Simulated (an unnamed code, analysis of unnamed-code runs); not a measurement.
# A hop of O in CaV2O6 (C2/m), charge +1, part 2 of 2

How high is the barrier when O changes place in CaV2O6 (C2/m)? The case: V_O hop (2.8 Å), charge +1, in a cell of 36 host atoms with 1 O taken out.

unnamed code; plane-wave PAW DFT, PBEsol; nudged elastic band between two relaxed defect structures at fixed charge in a uniform background.

So far, barrier forward (eV): step 4 (nudged elastic band, charge +1) 0.707.

In doubt: the saddle or end points were not verified (step 4), which bears on barriers.

## 5. Single point at the top of the path, PBEsol

A single point at the top of the band gives the levels near the gap and the populations there.

This step: plane-wave PAW DFT, PBEsol; single point of a defect supercell on a structure of the PBEsol path.

Input file qp1_M1.top.probe/input.yaml:

```yaml
crystal:
  lattice:
    - [-1.64344366, 3.61655485, 6.97519494]
    - [8.76195406, 0.0, 7.19285413]
    - [10.40539772, 3.61655485, 0.21765919]
  atoms:
    - { symbol: Ca, position: [0.00762805, 0.00457098, -0.01497287] }
    - { symbol: Ca, position: [-0.01141176, -0.00155583, 0.5125579] }
[... 1 atom line left out ...]
    - { symbol: Ca, position: [0.51324579, 0.49121382, 0.49576044] }
[... 1 atom line left out ...]
    - { symbol: V, position: [0.19349676, 0.46136136, 0.80930047] }
    - { symbol: V, position: [0.7423554, 0.94710402, 0.28078569] }
[... 1 atom line left out ...]
    - { symbol: V, position: [0.26786381, 0.02840902, 0.22936214] }
[... 3 atom lines left out ...]
    - { symbol: O, position: [0.41061781, 0.29060848, -0.13237295] }
[... 2 atom lines left out ...]
    - { symbol: O, position: [0.95132382, 0.67828405, 0.55800804] }
[... 1 atom line left out ...]
    - { symbol: O, position: [0.06928887, 0.32249819, 0.95137045] }
    - { symbol: O, position: [0.54967462, 0.89323462, 0.34877999] }
[... 2 atom lines left out ...]
    - { symbol: O, position: [0.22535453, 0.59512275, 0.81279032] }
    - { symbol: O, position: [0.73199758, 0.13382795, 0.2246086] }
[... 2 atom lines left out ...]
    - { symbol: O, position: [0.82705804, 0.93105912, 0.15889708] }
[... 6 atom lines left out ...]
    - { symbol: O, position: [0.18824068, 0.08852507, 0.81463288] }
[... 1 atom line left out ...]
    - { symbol: O, position: [0.65016808, 0.62414825, 0.76384958] }
total_charge: 1
basis:
  ecutwfc: 420
  xc_grid: 2
hamiltonian:
  xc: pbesol
kpoints:
  mp_grid: { grid: [1, 1, 1] }
magnetization:
  spin_polarized: true
  initial_magnetization: 1
  spin_locking: { lock_magnetization: hard }
scf:
  occupations: { method: fixed }
  max_iter: 60
output:
  forces: true
  eigenvalues: true
  eigenstates: { localisation: true }
  populations: true
  write_density: true
  write_potential: true
  volumetric_format: npy
  elf: true
checkpoint:
  write: "../qp1_M1.top.probe.run"
  compress: false
  write_wavefunctions: false
  write_every: 100000
```

Command:

```sh
> dft run input.yaml --threads 4 --pin off --max-ram 7536MiB --backend cpu --events-out ev --progress --plain --runs-dir out
```

The job ended after 13 s (4 threads of Arm Neoverse V1, shared host; peak memory 0.99 GiB; 50 s of CPU time).

This step gave:

```
free energy                           : -43195.1526 eV
total moment                          : 1 μB
integral of the absolute spin density : 1.178 μB
spin contamination                    : 0.004424
```

From eigenstates.tsv, first k-point; energies on the run's zero. The participation number counts the atoms that a state is spread over, of 35; bands count from 0.

```tsv
spin	band	energy (eV)	occupation	participation	largest share on	share
down	134	3.080	1.00	8.3	O30	0.22
down	135	3.103	1.00	8.6	O24	0.24
down	136	3.203	1.00	11.4	O29	0.16
down	137	3.311	1.00	9.2	O17	0.20
down	138	3.343	1.00	9.2	O14	0.22
down	139	3.501	1.00	11.8	O21	0.12
down	140	5.778	0.00	7.4	V6	0.21
down	141	6.407	0.00	6.4	V9	0.28
down	142	6.487	0.00	7.5	V12	0.26
down	143	6.569	0.00	5.3	V11	0.39
down	144	6.603	0.00	4.7	V8	0.40
up	135	3.101	1.00	8.8	O24	0.23
up	136	3.202	1.00	11.4	O29	0.16
up	137	3.310	1.00	9.1	O17	0.20
up	138	3.343	1.00	9.2	O14	0.22
up	139	3.501	1.00	11.8	O21	0.12
up	140	5.340	1.00	7.2	V6	0.23
up	141	6.184	0.00	3.9	V7	0.38
up	142	6.258	0.00	7.6	V9	0.24
up	143	6.418	0.00	5.5	V6	0.33
up	144	6.556	0.00	9.7	V11	0.24
up	145	6.591	0.00	8.3	V5	0.20
```

Under PBEsol at the zone centre alone, the highest filled state is spin up, spread over 7 of 35 atoms, and the lowest empty one, 0.44 eV above it, is spin down, spread over 7 of 35 atoms.

Valence electrons by atom (Löwdin), nearest atoms first, with the excess over far atoms of the same element, which can also hold differences between inequivalent host sites (the log counts sites from 0):

```tsv
atom	distance from the centre (Å)	electrons	excess
O13	0.34	6.530	-0.119
V6	1.38	11.712	0.084
O18	2.55	6.688	0.038
O22	2.60	6.721	0.072
O16	2.79	6.669	0.019
V7	2.86	11.644	0.015
O26	2.92	6.558	-0.091
O19	3.00	6.704	0.055
```

The largest moments in the atoms' spheres: V6 0.19, V12 0.19, V9 0.12, V7 0.08, O22 -0.01, O31 0.01 μB.

Spin density in the ab plane at fractional z = 0.879, through the centre, with atoms of V and O within 0.45 Å of it.

Ten even steps from '_' (-0.02 e/Å³) to '@' (0.18 e/Å³), each cell a mean:
```
____________________________________________
____________________________________________
____________________________________________
____________________________________________
____________________________________________
____________________________________________
____________________________________________
____________________________________________
____________________________________________
____________________________________________
______________________________....__________
____________________________________________
______......________________________________
______::##++::..__________________........__
______..**@@--..__________________....::....
..______..::..____..________________........
__________________..________________________
__________________..________________________
________________......______________________
____________________________________________
____________________________________________
____________________________________________
____________________________________________
____________________________________________
```
Columns run along a (8.0 Å), rows up along b (11.3 Å). Atoms in or near the plane, at fractional coordinates: V at (0.19, 0.46), O at (0.41, 0.29), O at (0.58, 0.82), O at (0.23, 0.60), O at (0.19, 0.09).

ELF in the ab plane at fractional z = 0.879, through the centre, with atoms of V and O within 0.45 Å of it. It is the smooth field of the valence electrons, not physical close to the nuclei.

Ten even steps from '_' (0.00) to '@' (0.85), each cell a mean:
```
______==##%%%%++::..::--::______..==**##++..
________::----..__::**%%##==..::--::::----::
________......____::%%@@%%@@==::**++::______
______..==++**==..::##@@##@@%%::--==--..____
______..++##%%%%++..--%%@@@@@@==__....______
________::**%%%%**--..::++####==______......
__________::----::..______..::..______......
________________::--::__________________..__
____..--++==....**@@%%++..__......__________
__..==##%%@@##::--%%@@##::..++**++::________
____==%%@@@@@@%%::::++++..::%%@@%%**::______
..__..--##@@@@@@##..______::##@@@@##--____::
**--..::--==**##**--______..==##%%**--..--**
@@%%----####==..::..________..::----....++@@
@@@@##--**%%**::----..____________..__..==@@
@@@@%%==::==--==%%%%##==________..::::....**
==####==....==%%####@@%%==______--++**==....
__..::::__..==@@%%##@@@@**..____::==****--..
____________..**%%@@@@@@**..______..::::..__
______________..--**##**--____________..::..
--__::++++--..____......____________..**%%##
##..==%%@@%%**--______________..::....++@@@@
##::==@@@@@@@@**::__________..--++**==::==##
::..::%%@@@@@@%%--____________::++##%%++::..
```
Columns run along a (8.0 Å), rows up along b (11.3 Å). Atoms in or near the plane, at fractional coordinates: V at (0.19, 0.46), O at (0.41, 0.29), O at (0.58, 0.82), O at (0.23, 0.60), O at (0.19, 0.09).

Electrostatic potential energy in the ab plane at fractional z = 0.879, through the centre, with atoms of V and O within 0.45 Å of it. With pseudopotentials it is smooth inside the atoms' cores, unlike the true potential.

Ten even steps from '0' (-28 eV) to '9' (11 eV), each cell a mean:
```
8899877889999887788899
9999998778878874347899
9999998777511462003789
9999999888710065202689
9999999999874378755789
9999999889999999988999
9999999888899999999999
9999998766688999999999
9999998752257899999999
9999767863246899999999
9999401786557888899999
9888620588888887899999
8874345899999999988888
4561002689999999988886
0043000389999999998875
5367411336999999999888
9888877300289999999999
9999999710069999999999
9999999985589999998888
8999999999999999988777
6899999999999999987534
3788789999999999997510
4685116999999999998753
7787203999999999998887
```
Columns run along a (8.0 Å; values clipped at the 3rd and 97th percentile), rows up along b (11.3 Å). Atoms in or near the plane, at fractional coordinates: V at (0.19, 0.46), O at (0.41, 0.29), O at (0.58, 0.82), O at (0.23, 0.60), O at (0.19, 0.09).

## 6. Outcome

```json
{
 "barrier forward": "0.71 eV (in doubt, see below)",
 "barrier backward": "0.10 eV",
 "end less start": "0.61 eV",
 "hop length": "2.34 Å",
 "band iterations, as the log counts them": "16"
}
```

The top of the band lies 0.71 eV above the start and 0.10 eV above the end. An image after the top lies under the end, so a lower structure than the end lies on the path. The ends differ by 0.61 eV, so they aren't like places or like states; the smaller barrier is only the way out of the higher one. With an assumed prefactor of 1e13 per second it gives one hop a second along this one path at about 270 K; whether such hops link up through the crystal wasn't checked. At the top O13 stands 1.62 Å from its nearest V, 0.20 Å closer than at the start. The order of the top as a saddle was not checked for all atoms, so a bent path could be lower. No image-charge correction is applied; it largely cancels along a path if the charge stays localised alike. Keep in mind: sampling at the zone centre alone can move energies of charged and open-shell states by tenths of an eV or more in cells of this size; periodic copies of the defect are only 7.2 Å apart; PBEsol makes the gap too small and tends to spread out bound carriers.

[Logs are printed without paths, hosts, clocks, repeated set-up lines and the standing remarks that a program may print on its own settings, such as how far it seeks lower states.]

[Hosts, paths, dates, database ids (printed as entryN), source tags and the programs' standing remarks are cut or masked in the printed files.]
